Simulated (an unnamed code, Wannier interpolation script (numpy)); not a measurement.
# LiPd: Hall response under strain

How sensitive is the Hall response of LiPd to the lattice?

Calculated with the unnamed code; LDA, plane waves, spinors with spin–orbit coupling; Wannier interpolation.

Report form: the programs' logs are mostly left out.

**1. Set-up**

Symmetry: Pm-3m, No. 221, cubic system. The conventional cell has a = 2.977 Å, b = 2.977 Å, c = 2.977 Å, α = 90.00°, β = 90.00°, γ = 90.00°. Li has 8 Pd at 2.58 Å nearest. Pd has 8 Li at 2.58 Å nearest. Farther neighbours are not listed.

Structure file:

```cif
data_structure
_symmetry_space_group_name_H-M 'P 1'
_symmetry_Int_Tables_number 1
_cell_length_a 2.9770
_cell_length_b 2.9770
_cell_length_c 2.9770
_cell_angle_alpha 90.000
_cell_angle_beta 90.000
_cell_angle_gamma 90.000
_cell_volume 26.38
loop_
_atom_site_label
_atom_site_type_symbol
_atom_site_fract_x
_atom_site_fract_y
_atom_site_fract_z
_atom_site_occupancy
Li1 Li 0.00000 0.00000 0.00000 1
Pd2 Pd 0.50000 0.50000 0.50000 1
```

The cell is taken from the Crystallography Open Database. 

**2. Self-consistent run, the unnamed code**

A spin Hall current needs spin–orbit coupling here, so the states are spinors from the start. The run fixes the density and the energy scale for the windows of the Wannier step. A path through the zone is solved too, as a test for the model.

input.yaml reads:

```yaml
crystal:
  lattice:
    - [2.977, 0.0, 0.0]
    - [0.0, 2.977, 0.0]
    - [0.0, 0.0, 2.977]
  atoms:
    - { symbol: Li, position: [0.0, 0.0, 0.0] }
    - { symbol: Pd, position: [0.5, 0.5, 0.5] }
kpoints:
  mp_grid: { grid: [7, 7, 7] }
  band_path:
    path:
      - [0.0, 0.0, 0.0]
      - [0.0, 0.5, 0.0]
      - [0.5, 0.5, 0.0]
      - [0.0, 0.0, 0.0]
      - [0.5, 0.5, 0.5]
      - [0.0, 0.5, 0.0]
    npoints: 15
scf:
  occupations: { method: fermi_dirac, width: 0.05 }
  n_extra_bands: 17
  max_iter: 120
hamiltonian:
  xc: lda
magnetization:
  noncollinear: true
  spin_orbit: true
output:
  write_bands: true
  eigenvalues: true
checkpoint:
  write: ck
```

Command:

```console
$ dft run input.yaml --threads 4 --pin off --max-ram 9216MiB --backend cpu --events-out ev --progress --plain --runs-dir out
```

Run time: 2.5 s. Hardware: 4 threads of Intel Xeon 6975P-C (Granite Rapids), shared host; peak memory 0.42 GiB; 6.2 s of CPU time.

This step gave:

| Item | Value |
| --- | --- |
| Fermi energy | 11.60 eV |

The run, held to time reversal, converged; its Fermi energy lies at 11.60 eV on this program's zero.

**3. The Wannier set**

Hall sums need up to millions of k-points, far too many to solve directly. Wannier functions carry the Hamiltonian from a coarse mesh to any point. States in the frozen window are kept exactly on the mesh, and the wide outer window gives the s and p orbitals states to project on.

Trial orbitals: Li 2s, Li 2p, Pd 5s, Pd 5p and Pd 4d (26 spinor functions). The windows are counted from the Fermi energy of the run before: outer to 44.6 eV above it, frozen to 3.0 eV.

input.yaml, the sections that differ from step 2:

```yaml
kpoints:
  mp_grid: { grid: [7, 7, 7] }
checkpoint:
  read: ck
output:
  wannier:
    kmesh: [5, 5, 5]
    projections:
      - { species: Li, l: s, shell: 2 }
      - { species: Li, l: p, shell: 2 }
      - { species: Pd, l: s, shell: 5 }
      - { species: Pd, l: p, shell: 5 }
      - { species: Pd, l: d, shell: 4 }
    seedname: w
    disentanglement: { window: [6.12, 56.16], frozen_window: [6.12, 14.6] }
# crystal, scf, hamiltonian, magnetization: as in step 2
```

The job ended after 5 s (4 threads; peak memory 0.66 GiB).

The run warns that some states missed the solver's threshold; the test on the path below shows whether that reached the model.

The run wrote the overlaps, projections and energies for the next step.

**4. Sums over the zone**

Now the model is summed over the zone. Several meshes show the convergence; the finer ones use the symmetry of the state to skip equivalent points.

A script picks the subspace from the projections, lowers the spread by a short descent, and takes spin and orbital operators from the orthonormalised projections. Pairs of states closer than 0.02 eV are damped in the spin and orbital sums (the key broadening serves the optics alone). Meshes are rounded to multiples of the Wannier mesh, and the results are averaged over the point group, which imposes its zeros and equalities. The tops of the windows are set anew from the energies on the Wannier mesh. 

berry.in reads:

```
seed = w
model = projections
fermi_energy = 11.60354
temperature = 300
threads = 4
electrons = 11
meshes = 35 35 35  70 70 70  105 105 105
reduce_mesh = true
outer_window = 6.12 56.12
frozen_window = 6.12 14.60
subspace_iterations = 15
spread_steps = 150
start = atomic
broadening = 0.2
bands_file = bands.tsv
path = 0 0 0  0 0.5 0  0.5 0.5 0  0 0 0  0.5 0.5 0.5  0 0.5 0
check_window = 1.5
```

Command:

```console
$ python berry.py berry.in
```

Elapsed: 42 s, on 4 threads; peak memory 0.37 GiB.

Counting electrons on the dense mesh moves the Fermi energy by -70 meV from the typed one; the mesh and smearing of the self-consistent run and the miss of the model all enter. All sums of the script use the moved value.

The model follows the run's bands within 1.5 eV of the Fermi energy to 30 meV r.m.s. and 106 meV at worst, inside the 50 and 400 meV that were set as limits.

On the meshes from coarse to fine the spin Hall component z:xy at 300 K reads 129, 129 and 129 (hbar/e) S/cm. The last step changes it by under 1 %, so at the Fermi energy the sum has settled for this model.

T = 300 K, mesh [105, 105, 105]. Spin Hall conductivity, z:xy = x:yz = y:zx against shift of the Fermi energy, zero at the neutral filling:

| shift of the Fermi energy (eV) | spin Hall conductivity, z:xy = x:yz = y:zx ((hbar/e) S/cm) |
| --- | --- |
| -1.50 | 675 |
| -1.40 | 1035 |
| -1.35 | 1090 |
| -1.25 | 895 |
| -1.20 | 716 |
| -1.10 | 416 |
| -1.00 | 342 |
| -0.95 | 333 |
| -0.85 | 342 |
| -0.75 | 303 |
| -0.70 | 265 |
| -0.60 | 177 |
| -0.55 | 153 |
| -0.45 | 131 |
| -0.35 | 120 |
| -0.30 | 116 |
| -0.20 | 114 |
| -0.10 | 117 |
| -0.05 | 123 |
| 0.00 | 129 |
| 0.05 | 131 |
| 0.10 | 129 |
| 0.20 | 123 |
| 0.30 | 117 |
| 0.35 | 114 |
| 0.45 | 110 |
| 0.55 | 105 |
| 0.60 | 103 |
| 0.70 | 99.7 |
| 0.75 | 97.8 |
| 0.85 | 94.2 |
| 0.95 | 90.2 |
| 1.00 | 87.8 |
| 1.10 | 81.1 |
| 1.20 | 67.5 |
| 1.25 | 54.3 |
| 1.35 | 16.3 |
| 1.40 | 8.8 |
| 1.50 | 54.5 |

**5. The state with spin–orbit coupling, the unnamed code**

The cell is changed (axial strain +0.080, counted from the unstrained cell), and the chain is run anew.

The cell differs from the one that the last finished run ended in (a 2.977 → 2.865 Å, b 2.977 → 2.865 Å, c 2.977 → 3.215 Å).

input.yaml, the sections that differ from step 3:

```yaml
crystal:
  lattice:
    - [2.86461959, 0.0, 0.0]
    - [0.0, 2.86461959, 0.0]
    - [0.0, 0.0, 3.21516]
  atoms:
    - { symbol: Li, position: [0.0, 0.0, 0.0] }
    - { symbol: Pd, position: [0.5, 0.5, 0.5] }
kpoints:
  mp_grid: { grid: [7, 7, 7] }
  band_path:
    path:
      - [0.0, 0.0, 0.0]
      - [0.0, 0.5, 0.0]
      - [0.5, 0.5, 0.0]
      - [0.0, 0.0, 0.0]
      - [0.0, 0.0, 0.5]
      - [0.0, 0.5, 0.5]
    npoints: 15
output:
  write_bands: true
  eigenvalues: true
checkpoint:
  write: ck
# scf, hamiltonian, magnetization: as in step 3
```

Command:

```console
$ dft run input.yaml --threads 4 --pin off --max-ram 9216MiB --backend cpu --events-out ev --progress --plain --runs-dir out
```

Run time: 1.9 s. Hardware: 4 threads; peak memory 0.46 GiB; 6.4 s of CPU time.

Read from the output:

| Property | Result |
| --- | --- |
| Fermi energy | 11.65 eV |

The run, held to time reversal, converged; its Fermi energy lies at 11.65 eV on this program's zero.

**6. The Wannier set**

The Wannier step is made anew for this run.

Trial orbitals: Li 2s, Li 2p, Pd 5s, Pd 5p and Pd 4d (26 spinor functions). The windows are counted from the Fermi energy of the run before: outer to 44.6 eV above it, frozen to 3.0 eV.

input.yaml, the sections that differ from step 5:

```yaml
kpoints:
  mp_grid: { grid: [7, 7, 7] }
checkpoint:
  read: ck
output:
  wannier:
    kmesh: [5, 5, 4]
    projections:
      - { species: Li, l: s, shell: 2 }
      - { species: Li, l: p, shell: 2 }
      - { species: Pd, l: s, shell: 5 }
      - { species: Pd, l: p, shell: 5 }
      - { species: Pd, l: d, shell: 4 }
    seedname: w
    disentanglement: { window: [6.11, 56.21], frozen_window: [6.11, 14.65] }
# crystal, scf, hamiltonian, magnetization: as in step 5
```

It took 5.7 s on 4 threads; peak memory 0.6 GiB; 16 s of CPU time.

The run wrote the overlaps, projections and energies for the next step.

**7. Interpolation on dense meshes**

The script again builds its own model from the overlaps and sums it.

berry.in reads:

```
seed = w
model = projections
fermi_energy = 11.64960
temperature = 300
threads = 4
electrons = 11
meshes = 30 30 24  60 60 48  90 90 72
reduce_mesh = true
outer_window = 6.11 56.06
frozen_window = 6.11 14.65
subspace_iterations = 15
spread_steps = 150
start = atomic
broadening = 0.2
bands_file = bands.tsv
path = 0 0 0  0 0.5 0  0.5 0.5 0  0 0 0  0 0 0.5  0 0.5 0.5
check_window = 1.5
```

Command:

```console
$ python berry.py berry.in
```

The job ended after 36 s (4 threads; peak memory 0.29 GiB).

Counting electrons on the dense mesh moves the Fermi energy by -52 meV from the typed one; the mesh and smearing of the self-consistent run and the miss of the model all enter. All sums of the script use the moved value.

The model follows the run's bands within 1.5 eV of the Fermi energy to 45 meV r.m.s. and 246 meV at worst, inside the 50 and 400 meV that were set as limits.

On the meshes from coarse to fine the spin Hall component z:xy at 300 K reads 128, 128 and 128 (hbar/e) S/cm. The last step changes it by under 1 %, so at the Fermi energy the sum has settled for this model.

**8. The state with spin–orbit coupling, the unnamed code**

The cell is changed (volume strain -0.060, counted from the unstrained cell), and the chain is run anew.

The cell differs from the one that the last finished run ended in (a 2.865 → 2.916 Å, b 2.865 → 2.916 Å, c 3.215 → 2.916 Å).

input.yaml, the sections that differ from step 6:

```yaml
crystal:
  lattice:
    - [2.91622785, 0.0, 0.0]
    - [0.0, 2.91622785, 0.0]
    - [0.0, 0.0, 2.91622785]
  atoms:
    - { symbol: Li, position: [0.0, 0.0, 0.0] }
    - { symbol: Pd, position: [0.5, 0.5, 0.5] }
kpoints:
  mp_grid: { grid: [7, 7, 7] }
  band_path:
    path:
      - [0.0, 0.0, 0.0]
      - [0.0, 0.5, 0.0]
      - [0.5, 0.5, 0.0]
      - [0.0, 0.0, 0.0]
      - [0.5, 0.5, 0.5]
      - [0.0, 0.5, 0.0]
    npoints: 15
output:
  write_bands: true
  eigenvalues: true
checkpoint:
  write: ck
# scf, hamiltonian, magnetization: as in step 6
```

Command:

```console
$ dft run input.yaml --threads 4 --pin off --max-ram 9216MiB --backend cpu --events-out ev --progress --plain --runs-dir out
```

Run time: 2 s. Hardware: 4 threads; peak memory 0.37 GiB; 6.3 s of CPU time.

Numbers from this step:

| Quantity | Value |
| --- | --- |
| Fermi energy | 12.64 eV |

The run, held to time reversal, converged; its Fermi energy lies at 12.64 eV on this program's zero.

**9. Overlaps and projections**

Trial orbitals: Li 2s, Li 2p, Pd 5s, Pd 5p and Pd 4d (26 spinor functions). The windows are counted from the Fermi energy of the run before: outer to 46.4 eV above it, frozen to 3.0 eV.

input.yaml, the sections that differ from step 8:

```yaml
kpoints:
  mp_grid: { grid: [7, 7, 7] }
checkpoint:
  read: ck
output:
  wannier:
    kmesh: [5, 5, 5]
    projections:
      - { species: Li, l: s, shell: 2 }
      - { species: Li, l: p, shell: 2 }
      - { species: Pd, l: s, shell: 5 }
      - { species: Pd, l: p, shell: 5 }
      - { species: Pd, l: d, shell: 4 }
    seedname: w
    disentanglement:
      window: [6.94, 59.08]
      frozen_window: [6.94, 15.64]
      conv_tol: 1.0e-07
      mix: 0.5
    minimise: true
    conv_tol: 1.0e-05
    max_iter: 1500
    write_tb: true
# crystal, scf, hamiltonian, magnetization: as in step 8
```

It took 9.5 s on 4 threads; peak memory 0.65 GiB.

Numbers from this step:

```yaml
gauge_invariant_spread: 17.60 Å²
total_spread: 22.30 Å²
line_searches_of_the_spread: 31
subspace_iterations: 111
mean_miss_of_frozen_states_between_mesh_points: 0.009789 eV
```

The run warns that some states missed the solver's threshold; the test on the path below shows whether that reached the model.

**10. Berry-phase sums**

berry.in reads:

```
seed = w
model = projections
fermi_energy = 12.64064
temperature = 300
threads = 4
electrons = 11
meshes = 35 35 35  70 70 70  110 110 110
reduce_mesh = true
outer_window = 6.94 58.73
frozen_window = 6.94 15.64
subspace_iterations = 15
spread_steps = 150
start = atomic
l_leaves_out = 2 4  # p shells of the metals
broadening = 0.1
bands_file = bands.tsv
path = 0 0 0  0 0.5 0  0.5 0.5 0  0 0 0  0.5 0.5 0.5  0 0.5 0
check_window = 1.5
```

Command:

```console
$ python berry.py berry.in
```

The job ended after 43 s (4 threads; peak memory 0.38 GiB; 2.5 min of CPU time).

Counting electrons on the dense mesh moves the Fermi energy by -48 meV from the typed one; the mesh and smearing of the self-consistent run and the miss of the model all enter. All sums of the script use the moved value.

The model follows the run's bands within 1.5 eV of the Fermi energy to 29 meV r.m.s. and 104 meV at worst, inside the 50 and 400 meV that were set as limits.

On the meshes from coarse to fine the spin Hall component z:xy at 300 K reads 118, 118 and 118 (hbar/e) S/cm. The last step changes it by under 1 %, so at the Fermi energy the sum has settled for this model.

**11. The runs together**

| run | spin Hall conductivity ((hbar/e) S/cm) | miss along the path near the Fermi energy, r.m.s. (eV) | core-minutes |
| --- | --- | --- | --- |
| unstrained | 129 | 0.0303 | 3.3 |
| axial strain +0.080 | 128 | 0.0452 | 2.9 |
| volume strain -0.060 | 118 | 0.0294 | 3.6 |

The runs together, line z:xy. Table of spin Hall conductivity, z:xy by shift of the Fermi energy, zero at the neutral filling; values in (hbar/e) S/cm:

| shift of the Fermi energy (eV) | unstrained | axial strain +0.080 | volume strain -0.060 |
| --- | --- | --- | --- |
| -1.50 | 675 | 1300 | 1071 |
| -1.40 | 1035 | 1530 | 988 |
| -1.35 | 1090 | 1430 | 848 |
| -1.25 | 895 | 1088 | 476 |
| -1.20 | 716 | 926 | 378 |
| -1.10 | 416 | 529 | 313 |
| -1.00 | 342 | 394 | 299 |
| -0.95 | 333 | 384 | 303 |
| -0.85 | 342 | 328 | 303 |
| -0.75 | 303 | 294 | 247 |
| -0.70 | 265 | 208 | 206 |
| -0.60 | 177 | 112 | 141 |
| -0.55 | 153 | 94.7 | 128 |
| -0.45 | 131 | 81.6 | 115 |
| -0.35 | 120 | 102 | 106 |
| -0.30 | 116 | 112 | 104 |
| -0.20 | 114 | 123 | 103 |
| -0.10 | 117 | 127 | 107 |
| -0.05 | 123 | 128 | 111 |
| 0.00 | 129 | 128 | 118 |
| 0.05 | 131 | 127 | 123 |
| 0.10 | 129 | 126 | 124 |
| 0.20 | 123 | 125 | 120 |
| 0.30 | 117 | 121 | 114 |
| 0.35 | 114 | 118 | 112 |
| 0.45 | 110 | 106 | 107 |
| 0.55 | 105 | 100 | 103 |
| 0.60 | 103 | 103 | 100 |
| 0.70 | 99.7 | 103 | 96.1 |
| 0.75 | 97.8 | 102 | 93.9 |
| 0.85 | 94.2 | 100 | 89.1 |
| 0.95 | 90.2 | 98.1 | 83.5 |
| 1.00 | 87.8 | 97.4 | 80.1 |
| 1.10 | 81.1 | 97.2 | 70.6 |
| 1.20 | 67.5 | 101 | 51.8 |
| 1.25 | 54.3 | 104 | 32.6 |
| 1.35 | 16.3 | 110 | -23.6 |
| 1.40 | 8.8 | 113 | -45.3 |
| 1.50 | 54.5 | 116 | -56.8 |

The three components z:xy, x:yz and y:zx, in (ħ/e) S/cm:

| run | z:xy | x:yz | y:zx |
| --- | --- | --- | --- |
| unstrained | 129 | 129 | 129 |
| axial strain +0.080 | 128 | 146 | 148 |
| volume strain -0.060 | 118 | 118 | 118 |

**12. Summary of results**

| Item | Value |
| --- | --- |
| spin Hall conductivity z:xy, unstrained | 129 (hbar/e) S/cm |
| spin Hall conductivity z:xy, axial strain +0.080 | 128 (hbar/e) S/cm |
| spin Hall conductivity z:xy, volume strain -0.060 | 118 (hbar/e) S/cm |

What this shows: The component that moves most, y:zx, spans 118 to 148 (ħ/e) S/cm over the 3 runs whose values stand, and z:xy spans 118 to 129. Atoms moved with the cell and were not relaxed. The key l_leaves_out is set in some of the runs alone, so the orbital Hall values in their logs rest on different operators. Some of the Wannier steps also ran the program's own minimisation, which adds to their cost and isn't used in the sums. Axial strain changes the main axis by the stated share at fixed volume. Only the intrinsic part is computed; wherever there are carriers, scattering adds side-jump and skew parts of either sign.

[Logs and program files are shortened in this print: banners, set-up blocks, solver, clock and traceback lines can be left out without a mark of their own.]

[Logs are printed without paths, hosts, clocks, repeated set-up lines and the standing remarks that a program may print on its own settings, such as how far it seeks lower states.]

[Hosts, paths, dates, database ids (printed as entryN), source tags and the programs' standing remarks are cut or masked in the printed files.]

[Where a cell is said to come from a database of computed structures, the database is the Materials Project.]

[Lattice constants of own cells that a recipe calls measured were typed without a cited source.]
